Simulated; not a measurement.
# Simulated XPS, UPS and emission spectra of Li2O, part 2 of 4

Aim: the valence spectrum of Li2O from He I to hard X-rays, and which orbitals make each feature.

DFT, PBE, plane-wave PAW, default files, scalar-relativistic (the session's first sound run).

So far. Step 2 (Self-consistent run, DOS and bands): At this level the gap is 5.00 eV on the path.

### Step 3. With PBEsol

This step: DFT, PBEsol, plane-wave PAW, default files, scalar-relativistic.

The run is repeated with PBEsol on the same cell, to see how much the levels hang on the functional.

The input, input.yaml:

```yaml
crystal:
  lattice:
    - [0.0, 2.305, 2.305]
    - [2.305, 0.0, 2.305]
    - [2.305, 2.305, 0.0]
  atoms:
    - { symbol: O, position: [0.0, 0.0, 0.0] }
    - { symbol: Li, position: [0.75, 0.75, 0.75] }
    - { symbol: Li, position: [0.25, 0.25, 0.25] }
kpoints:
  mp_grid: { grid: [10, 10, 10] }
  band_path:
    path:
      - [[0.0, 0.0, 0.0], [0.5, 0.0, 0.5], [0.625, 0.25, 0.625]]
      - [[0.375, 0.375, 0.75], [0.0, 0.0, 0.0], [0.5, 0.5, 0.5], [0.5, 0.25, 0.75], [0.5, 0.0, 0.5]]
    npoints: 15
scf:
  occupations: { method: fermi_dirac, width: 0.02 }
  n_extra_bands: 10
hamiltonian:
  xc: pbesol
  pseudopotentials: { kind: paw }
output:
  forces: true
  stress: true
  dos:
    projected: true
    de: 0.05
    e_range: [-28, 12]
    nscf_kmesh: { grid: [18, 18, 18] }
  fatbands: true
```

Command:

```sh
$ dft run input.yaml --threads 2 --pin off --max-ram 4096MiB --backend cpu --events-out ev --progress --plain --runs-dir out
```

Numbers of over 12 decimals in the logs are rounded to 6 here.

Log:

```text
[...]
Crystal: 3 atoms, lattice volume = 24.493 Å³
Basis set: ecut = 420 eV, 531 PW (Γ), exchange–correlation on 48×48×48 points (8 copies of the dense FFT grid, shifted against one another)
Bands: 16, of which v1, the nominal top of the filled ones, is band 6 counted from 1 (5 counted from 0)
Symmetry: 48 space group operations
[...]
k-points: 47 of 1000
[...]
SCF iter   1: F=—  HF=-969.889370 eV  |F-HF|=—  |Δ(HF+E_count)|=         —  Δρ=1.31e-2  dr2=3.59e-2  ethr=1.77e-3  ⟨swp⟩=5.2  Hψ=3448  notcnv=0  defer=14
[...]
SCF iter   6: F=-969.878380 eV  HF=-969.878380 eV  |F-HF|=6.67e-11  |Δ(HF+E_count)|=   3.16e-9  Δρ=5.65e-7  dr2=4.22e-11  ethr=1.24e-11  ⟨swp⟩=4.3  Hψ=3079  notcnv=0
SCF 1 converged in 6 iterations: F = -969.878380 eV  dr2 = 4.22e-11
[...]
NSCF: frozen V_eff on 92 k-points
[...]
SCF converged after 6 iterations
Free energy (F): -969.878380 eV
[...]
Internal energy: -969.878380 eV  (E = F + TS)
E sigma→0 (E₀):  -969.878380 eV
Fermi energy:    5.281284 eV
[...]
--- Stress (GPa, compression-positive) ---
       -1.571592       0.000000       0.000000
       -0.000000      -1.571592      -0.000000
        0.000000       0.000000      -1.571592
  P = ⅓ Tr σ = -1.5716 GPa (-15.716 kbar)
--- Band table (eV; the first three rows and the last of 47) ---
  k-point 0: bands = [... 2 lower, -12.5030, 2.8527, 2.8527, 2.8527, 8.0534, 14.7136, 14.7136, 14.7136, ... 6 higher]
  k-point 1: bands = [... 2 lower, -12.4838, 2.5053, 2.8053, 2.8053, 8.3305, 14.7355, 14.8603, 14.8603, ... 6 higher]
  k-point 2: bands = [... 2 lower, -12.4317, 1.7072, 2.6839, 2.6839, 9.0265, 14.6676, 15.1301, 15.1301, ... 6 higher]
  k-point 46: bands = [... 2 lower, -12.2255, 1.0203, 1.3114, 1.3737, 9.6019, 13.5995, 16.7431, 17.1155, ... 6 higher]
```

The job ended after 2.1 s (2 threads of Intel Xeon 6975P-C (Granite Rapids), shared host; peak memory 0.35 GiB; 3.1 s of CPU time).

This step gave:

```yaml
free_energy: -969.8784 eV
fermi_energy: 5.281 eV
pressure: -1.572 GPa
gap_on_the_k_mesh: 4.845 eV
share_of_occupied_states_in_no_projected_shell: 0.0193 of the occupied states in the window
gap_on_the_path: 4.845 eV
least_direct_gap_on_the_path: 5.201 eV
```

Electronic bands along the path, in eV, zero at the valence-band maximum; v1 is the highest filled band, c1 the lowest empty one:

```csv
point,v3,v2,v1,c1
Γ,0.00,0.00,0.00,5.20
0.47 of the way,-1.00,-0.68,-0.68,6.04
X,-1.61,-1.41,-1.41,4.84
0.47 of the way,-1.61,-1.60,-1.34,5.27
U,-2.06,-1.53,-1.11,6.44
jump to K,-2.06,-1.53,-1.11,6.44
0.47 of the way,-1.87,-0.88,-0.28,7.18
Γ,0.00,0.00,0.00,5.20
0.47 of the way,-1.44,-0.22,-0.22,6.47
L,-2.82,-0.45,-0.45,9.13
0.53 of the way,-2.47,-1.07,-0.87,7.76
W,-1.87,-1.51,-1.51,7.07
0.47 of the way,-1.68,-1.58,-1.44,5.87
X,-1.61,-1.41,-1.41,4.84
```

Of the projections kept (O s, O p, Li s, not projected), the largest for each band there; the rest of the weight can lie on other orbitals:

```
point        v3        v2        v1                  c1
    Γ  O p 0.99  O p 0.99  O p 0.99           Li s 0.65
    X  O p 0.87  O p 0.95  O p 0.95  not projected 1.00
    U  O p 0.87  O p 0.89  O p 0.95  not projected 0.93
    K  O p 0.87  O p 0.89  O p 0.95  not projected 0.93
    Γ  O p 0.99  O p 0.99  O p 0.99           Li s 0.65
    L  O p 0.77  O p 0.98  O p 0.98           Li s 0.74
```

The electronic bands as a text plot (rows in eV):

```
    8.9 |                                        +++
    8.4 |                                      ++   ++
    7.9 |                   +++                       +
    7.4 |                  +   ++             +        ++
    6.9 |                 +                  +           +++
    6.4 |                +       ++        ++               +
    5.9 |   +++++       +          +      +                  +
    5.4 |+++     ++    +            ++++++                    +
    4.9 |          ++++                                        ++
    4.4 |
    3.9 |
    3.4 |
    2.9 |
    2.4 |
    1.9 |
    1.4 |
    0.9 |
    0.4 |
   -0.1 |****                   **************
   -0.6 |   ****            **** ****    *    ********
   -1.1 |     *****     **** **** *       **         ****
   -1.6 |        ************    *          *           *********
   -2.1 |                ********            **         ****
   -2.6 |                                      *********
         Γ           X  U|K            Γ         L        W     X
```

The two runs compared:

```csv
quantity,this run,base run,difference
gap on the path (eV),4.8448,5.0043,-0.159
least direct gap on the path (eV),5.2007,5.3122,-0.111
gap on the k-mesh (eV),4.8448,5.0043,-0.159
```

The two runs differ clearly in the gap on the path: 4.84 eV against 5.00 eV.

At this level the gap is 4.84 eV on the path.

### Step 4. A hybrid functional

This step: DFT, HSE06, plane-wave PAW, default files, scalar-relativistic.

Exact exchange corrects much of the semilocal gap error, at a far higher cost.

input.yaml, the sections that differ from step 3:

```yaml
kpoints:
  mp_grid: { grid: [8, 8, 8] }
hamiltonian:
  xc: hse06
  pseudopotentials: { kind: paw }
output:
  forces: true
  dos:
    projected: true
    de: 0.05
    e_range: [-28, 12]
    method: { smearing: { sigma: 0.15, scheme: gaussian } }
# crystal, scf: as in step 3
```

Log:

```text
[...]
Crystal: 3 atoms, lattice volume = 24.493 Å³
Basis set: ecut = 420 eV, 531 PW (Γ), exchange–correlation on 48×48×48 points (8 copies of the dense FFT grid, shifted against one another)
Bands: 16, of which v1, the nominal top of the filled ones, is band 6 counted from 1 (5 counted from 0)
Symmetry: 48 space group operations
[...]
k-points: 29 of 512
[...]
SCF iter   1: F=—  HF=-979.862121 eV  |F-HF|=—  |Δ(HF+E_count)|=         —  Δρ=8.47e-4  dr2=1.12e-4  ethr=1.77e-3  ⟨swp⟩=2.0  Hψ=3043  notcnv=0
[...]
SCF iter   2: F=-979.862198 eV  HF=-979.862186 eV  |F-HF|=1.22e-5  |Δ(HF+E_count)|=   6.54e-5  Δρ=4.00e-4  dr2=2.52e-5  ethr=9.37e-7  ⟨swp⟩=2.5  Hψ=703  notcnv=0  defer=4
SCF 1 stopped early in 2 iterations: F = -979.862198 eV  dr2 = 2.52e-5
[...]
Exchange kernel: α = 0.2500, screened, ω = 0.2079 Å⁻¹, Wigner–Seitz truncation, v(0) = 1046.8517 eV·Å³, q-mesh 8×8×8, nearest image of the exchange supercell L = 26.08 Å, pair-density grid 15×15×15, without the augmentation charges, whose exchange is taken in its separable form by FFT convolution over the k-point mesh (sized by the pseudopotential files, 18×18×18 at the most), smooth part of the exact exchange by density-matrix convolution
Frozen-core exchange: fock
SCF iter   1: F=—  HF=-979.823151 eV  |F-HF|=—  |Δ(HF+E_count)|=         —  Δρ=6.19e-3  dr2=9.06e-3  ethr=2.10e-6  ⟨swp⟩=5.6  Hψ=1977  notcnv=0
[...]
SCF iter   6: F=-979.823216 eV  HF=-979.823222 eV  |F-HF|=5.46e-6  |Δ(HF+E_count)|=   7.96e-6  Δρ=3.85e-5  dr2=1.78e-7  ethr=1.77e-7  ⟨swp⟩=2.4  Hψ=665  notcnv=0
SCF 2 stopped early in 6 iterations: F = -979.823216 eV  dr2 = 1.78e-7
hybrid outer 1: dexx = +3.332e-3 eV, tail = 4.66e-6 eV
[...]
Frozen-core exchange: fock
SCF iter   1: F=—  HF=-979.823255 eV  |F-HF|=—  |Δ(HF+E_count)|=         —  Δρ=1.11e-5  dr2=8.34e-9  ethr=1.94e-7  ⟨swp⟩=4.3  Hψ=1262  notcnv=0
[...]
SCF iter   2: F=-979.823255 eV  HF=-979.823255 eV  |F-HF|=4.78e-9  |Δ(HF+E_count)|=   5.75e-8  Δρ=6.10e-6  dr2=5.01e-9  ethr=5.18e-11  ⟨swp⟩=4.0  Hψ=1022  notcnv=0
SCF 3 converged in 2 iterations: F = -979.823255 eV  dr2 = 5.01e-9
  Residual-converged pass: ⟨swp⟩=1.6  Hψ=494  notcnv=0  max |occ|·‖R‖ = 6.3e-6 eV (tolerance 6.7e-6 eV)  dr2=5.01e-9  dr2_onsite=3.81e-10  max |Δocc| = 0.0e0
hybrid outer 2: dexx = +2.313e-8 eV, tail = 1.15e-8 eV, Δε = 1.50e-3 eV (about 9.48e-5 eV left of the loop's levels)
hybrid SCF converged: 2 outer / 8 inner (+2 warm-up), last move |dexx| = 2.31e-8 eV, tail = 1.15e-8 eV
Stability not checked: this state was not tested for a lower state beside it, because the functional holds exact exchange (a hybrid, or Hartree-Fock), whose exchange loop this test does not read (fock_operator; see scf.lower_state_search)
Free energy (F): -979.823255 eV
Frozen-core exchange: fock
[...]
Internal energy: -979.823255 eV  (E = F + TS)
E sigma→0 (E₀):  -979.823255 eV
Fermi energy:    5.056995 eV
[...]
--- Band table (eV; the first three rows and the last of 29) ---
  k-point 0: bands = [... 2 lower, -15.1673, 1.7569, 1.7569, 1.7569, 8.7202, 15.6404, 15.6404, 15.6404, ... 6 higher]
  k-point 1: bands = [... 2 lower, -15.1341, 1.2240, 1.6803, 1.6803, 9.1565, 15.6840, 15.8690, 15.8690, ... 6 higher]
  k-point 2: bands = [... 2 lower, -15.0499, 0.1142, 1.5038, 1.5038, 10.2194, 15.4951, 16.1258, 16.1258, ... 6 higher]
  k-point 28: bands = [... 2 lower, -14.8546, -0.1357, 0.1398, 0.1398, 10.6295, 14.1764, 18.1196, 18.1196, ... 6 higher]
```

It took 5.4 s on 2 threads; peak memory 1.3 GiB; 10 s of CPU time.

Numbers from this step:

```yaml
free_energy: -979.8233 eV
fermi_energy: 5.057 eV
gap_on_the_k_mesh: 6.597 eV
share_of_occupied_states_in_no_projected_shell: 0.0177 of the occupied states in the window
```

The DOS has structure finer than the step of the table below, so its rows give means over 2 eV, whole bins alone (the curve runs from -18.8 to 15.2 eV). Peaks (eV: height): total -16.7: 6.25, -2.3: 2.20, -1.1: 3.54, 15.0: 2.59; O 2p -2.3: 1.84, -1.1: 3.31; Li 2s -16.8: 0.611, 9.2: 0.541, 12.2: 0.767, 14.8: 0.604; Li 2p* 8.6: 0.747, 12.3: 0.653, 14.3: 1.74, 15.0: 1.96; O 2s -16.7: 5.66.

* holds the states left over by the projection beside any projected weight of its own. The DOS by E, zero at the valence-band maximum; means over each step; values in states/eV/cell:

```csv
E (eV),total,O 2p,Li 2s,Li 2p*,O 2s
-16,0.983,6.5e-5,0.103,0,0.876
-14,0,0,0,0,0
-12,0,0,0,0,0
-10,0,0,0,0,0
-8,0,0,0,0,0
-6,0,0,0,0,0
-4,0.00580,0.00464,0.00112,3.5e-5,0
-2,1.85,1.63,0.164,0.0429,0.00900
0,1.15,1.10,0.0146,0.0279,0.00135
2,0,0,0,0,0
4,0,0,0,0,0
6,0.0120,1.9e-4,0.00239,0.00883,5.6e-4
8,0.551,0.0457,0.209,0.247,0.0481
10,0.431,0.0521,0.200,0.159,0.0198
12,0.463,0.00750,0.205,0.236,0.0142
14,1.21,0.0270,0.296,0.885,0.00544
```

Simulated valence spectra by photon energy, shown to 13 eV, since a deeper line would dwarf them at some energies; the 100 % can be that line's tail at the edge; this run's widths, added to any smearing of the DOS itself: Gaussian 0.15 eV, Lorentzian 0.1 eV plus 0.03 an eV of depth. Intensity against binding energy, zero at the valence-band maximum; values in % of the maximum within 13 eV:

```
binding energy (eV)  21.2 eV  40.8 eV  1486.7 eV  5414.7 eV
               -1.0    0.996     1.00       1.47       2.59
               -0.5     2.10     2.11       2.55       3.60
                0.0     18.6     18.7       17.8       15.5
                0.5     83.5     83.9       79.5       68.2
                1.0     96.5     96.6       94.6       88.8
                1.5     72.8     72.4       73.6       75.2
                2.0     44.6     44.1       52.2       70.7
                2.5     38.2     37.4       42.1       52.2
                3.0     8.75     8.54       9.76       12.4
                3.5     1.64     1.63       2.61       4.95
                4.0    0.827    0.829       1.83       4.24
                4.5    0.523    0.530       1.59       4.15
                5.0    0.366    0.377       1.51       4.27
                5.5    0.273    0.286       1.52       4.52
                6.0    0.212    0.227       1.57       4.85
                6.5    0.170    0.187       1.67       5.26
                7.0    0.139    0.159       1.79       5.76
                7.5    0.116    0.139       1.95       6.37
                8.0   0.0986    0.124       2.15       7.08
                8.5   0.0848    0.113       2.40       7.95
                9.0   0.0737    0.106       2.69       8.99
                9.5   0.0647    0.102       3.06       10.3
               10.0   0.0572    0.101       3.52       11.8
               10.5   0.0510    0.102       4.09       13.8
               11.0   0.0457    0.106       4.83       16.3
               11.5        -    0.114       5.79       19.6
               12.0        -    0.127       7.08       24.0
               12.5        -    0.146       8.86       30.1
```

Maxima picked by a test of local sharpness, so broad peaks and shoulders can be missing; peaks within 0.45 eV of a curve's cut are left out. Valence peaks, by row:

```
photon energy (eV)  binding energy (eV)  height (% of the maximum within 13 eV)  main shell  its share (%)
              21.2                 2.25                                   50.98        O 2p          95.81
              21.2                  1.1                                     100        O 2p          98.76
              21.2               0.6999                                   91.72        O 2p          99.44
              40.8                 16.7                                   18.64        O 2s             96
              40.8                 2.25                                   50.12        O 2p          98.09
              40.8                  1.1                                     100        O 2p          99.43
              40.8               0.6999                                   92.04        O 2p          99.76
              1487                 16.7                                    1465        O 2s          99.86
              1487                 2.25                                   57.48        O 2p             77
              1487                 1.15                                     100        O 2p          88.98
              5415                 16.7                                    4986        O 2s          99.92
              5415                 2.25                                   73.89        O 2s          50.37
              5415                 1.75                                   78.27        O 2s           52.5
              5415                 1.15                                     100        O 2p          64.29
```

Spectra as before, but with a recipe of its own (widths, and in some runs the light), which changes peak heights and what is resolved: Gaussian 0.15 eV, Lorentzian 0.1 eV plus 0.03 times the binding energy, linear light, analyser at 0°, Fermi edge at 300 K; some photon energies differ too.

Side by side:

```
              quantity  this run  base run  difference
gap on the k-mesh (eV)    6.5972    5.0043        1.59
```

The two runs differ clearly in the gap on the k-mesh: 6.60 eV against 5.00 eV.

### Step 5. With r²SCAN

This step: DFT, r2SCAN, plane-wave PAW, default files, scalar-relativistic.

The run is repeated with r²SCAN on the same cell, to see how much the levels hang on the functional.

input.yaml, the sections that differ from step 4:

```yaml
kpoints:
  mp_grid: { grid: [10, 10, 10] }
  band_path:
    path:
      - [[0.0, 0.0, 0.0], [0.5, 0.0, 0.5], [0.625, 0.25, 0.625]]
      - [[0.375, 0.375, 0.75], [0.0, 0.0, 0.0], [0.5, 0.5, 0.5], [0.5, 0.25, 0.75], [0.5, 0.0, 0.5]]
    npoints: 15
hamiltonian:
  xc: r2scan
  pseudopotentials: { kind: paw }
output:
  forces: true
  stress: true
  dos:
    projected: true
    de: 0.05
    e_range: [-28, 12]
    nscf_kmesh: { grid: [18, 18, 18] }
  fatbands: true
# crystal, scf: as in step 4
```

Log:

```text
[...]
Crystal: 3 atoms, lattice volume = 24.493 Å³
Basis set: ecut = 500 eV, 609 PW (Γ), exchange–correlation on 96×96×96 points (64 copies of the dense FFT grid, shifted against one another)
Bands: 16, of which v1, the nominal top of the filled ones, is band 6 counted from 1 (5 counted from 0)
Symmetry: 48 space group operations
[...]
k-points: 47 of 1000
[...]
SCF iter   1: F=—  HF=-982.101423 eV  |F-HF|=—  |Δ(HF+E_count)|=         —  Δρ=6.77e-3  dr2=1.25e-2  dr2_τ=6.01e-2  ethr=1.77e-3  ⟨swp⟩=5.8  Hψ=3599  notcnv=0  defer=46
[...]
SCF iter   6: F=-982.193139 eV  HF=-982.193139 eV  |F-HF|=3.44e-8  |Δ(HF+E_count)|=   1.78e-7  Δρ=2.74e-5  dr2=5.68e-8  dr2_τ=8.96e-9  ethr=8.33e-10  ⟨swp⟩=6.7  Hψ=3673  notcnv=0
SCF 1 converged in 6 iterations: F = -982.193139 eV  dr2 = 5.68e-8
[...]
SCF converged after 6 iterations
Free energy (F): -982.193139 eV
[...]
Internal energy: -982.193139 eV  (E = F + TS)
E sigma→0 (E₀):  -982.193139 eV
Fermi energy:    5.431997 eV
[...]
--- Stress (GPa, compression-positive) ---
       -2.016027      -0.000000       0.000000
       -0.000000      -2.016027       0.000000
        0.000000      -0.000000      -2.016027
  P = ⅓ Tr σ = -2.0160 GPa (-20.160 kbar)
--- Band table (eV; the first three rows and the last of 47) ---
  k-point 0: bands = [... 2 lower, -13.8446, 2.5683, 2.5683, 2.5683, 8.5808, 15.6619, 15.6619, 15.6619, ... 6 higher]
  k-point 1: bands = [... 2 lower, -13.8253, 2.2335, 2.5216, 2.5216, 8.8604, 15.6724, 15.8099, 15.8099, ... 6 higher]
  k-point 2: bands = [... 2 lower, -13.7734, 1.4556, 2.4043, 2.4043, 9.5765, 15.5685, 16.0669, 16.0669, ... 6 higher]
  k-point 46: bands = [... 2 lower, -13.5676, 0.8171, 1.0301, 1.1061, 10.1768, 14.4017, 17.7042, 18.0762, ... 6 higher]
```

Elapsed: 3 s, on 2 threads; peak memory 0.41 GiB.

Numbers from this step:

| Property | Result |
| --- | --- |
| free energy | -982.1931 eV |
| Fermi energy | 5.432 eV |
| pressure | -2.016 GPa |
| gap on the k-mesh | 5.715 eV |
| share of occupied states in no projected shell | 0.0178 of the occupied states in the window |
| gap on the path | 5.715 eV |
| least direct gap on the path | 6.013 eV |

The electronic bands at the labelled points (eV, zero at the valence-band maximum; v1 is the highest filled band, c1 the lowest empty one):

```csv
point,v3,v2,v1,c1
Γ,0.00,0.00,0.00,6.01
0.47 of the way,-0.98,-0.66,-0.66,6.89
X,-1.62,-1.38,-1.38,5.71
0.47 of the way,-1.61,-1.57,-1.31,6.13
U,-2.00,-1.53,-1.08,7.31
jump to K,-2.00,-1.53,-1.08,7.31
0.47 of the way,-1.82,-0.86,-0.27,8.06
Γ,0.00,0.00,0.00,6.01
0.47 of the way,-1.40,-0.21,-0.21,7.31
L,-2.77,-0.44,-0.44,10.11
0.53 of the way,-2.41,-1.06,-0.85,8.66
W,-1.79,-1.50,-1.50,7.92
0.47 of the way,-1.61,-1.58,-1.42,6.73
X,-1.62,-1.38,-1.38,5.71
```

Of the projections kept (O s, O p, Li s, not projected), the largest for each band there; the rest of the weight can lie on other orbitals:

| point | v3 | v2 | v1 | c1 |
| --- | --- | --- | --- | --- |
| Γ | O p 0.99 | O p 0.99 | O p 0.99 | Li s 0.66 |
| X | O p 0.88 | O p 0.95 | O p 0.95 | not projected 1.00 |
| U | O p 0.88 | O p 0.89 | O p 0.96 | not projected 0.94 |
| K | O p 0.88 | O p 0.89 | O p 0.96 | not projected 0.94 |
| Γ | O p 0.99 | O p 0.99 | O p 0.99 | Li s 0.66 |
| L | O p 0.79 | O p 0.98 | O p 0.98 | Li s 0.75 |

The electronic bands as a text plot (rows in eV):

```
    9.8 |                                        +++
    9.3 |                                      ++   ++
    8.8 |                   +++                       +
    8.2 |                  +   ++            ++        +++
    7.7 |                 +                               ++
    7.2 |     +          +       ++        ++               +
    6.6 |  +++ +++      +          ++     +                  +
    6.1 |++       ++   +             +++++                    ++
    5.5 |           +++                                         +
    5.0 |
    4.5 |
    3.9 |
    3.4 |
    2.9 |
    2.3 |
    1.8 |
    1.3 |
    0.7 |
    0.2 |**                       ********
   -0.4 | ****               *********  *************
   -0.9 |     ****       **** *** **      **        *****
   -1.4 |       **************   *          *          **********
   -2.0 |               ****  ***            **         *****
   -2.5 |                   **                 *********
         Γ           X  U|K            Γ         L        W     X
```

The two runs compared:

```csv
quantity,this run,base run,difference
gap on the path (eV),5.7147,5.0043,0.710
least direct gap on the path (eV),6.0125,5.3122,0.700
gap on the k-mesh (eV),5.7147,5.0043,0.710
```

One result that differs is the gap on the path, 5.71 eV against 5.00 eV.

At this level the gap is 5.71 eV on the path.

(Continued in part 3 of 4.)

[Logs are printed without paths, hosts, clocks, repeated set-up lines and the standing remarks that a program may print on its own settings, such as how far it seeks lower states.]

[Hosts, paths, dates, database ids (printed as entryN), source tags and the programs' standing remarks are cut or masked in the printed files.]

[Maps of the electrostatic potential energy from the program leave out the sawtooth potential of an applied field or a dipole correction, so their vacuum need not be flat; work functions include it.]

[Peak lists hold at most the 14 tallest peaks of each spectrum; further lines can be left out.]
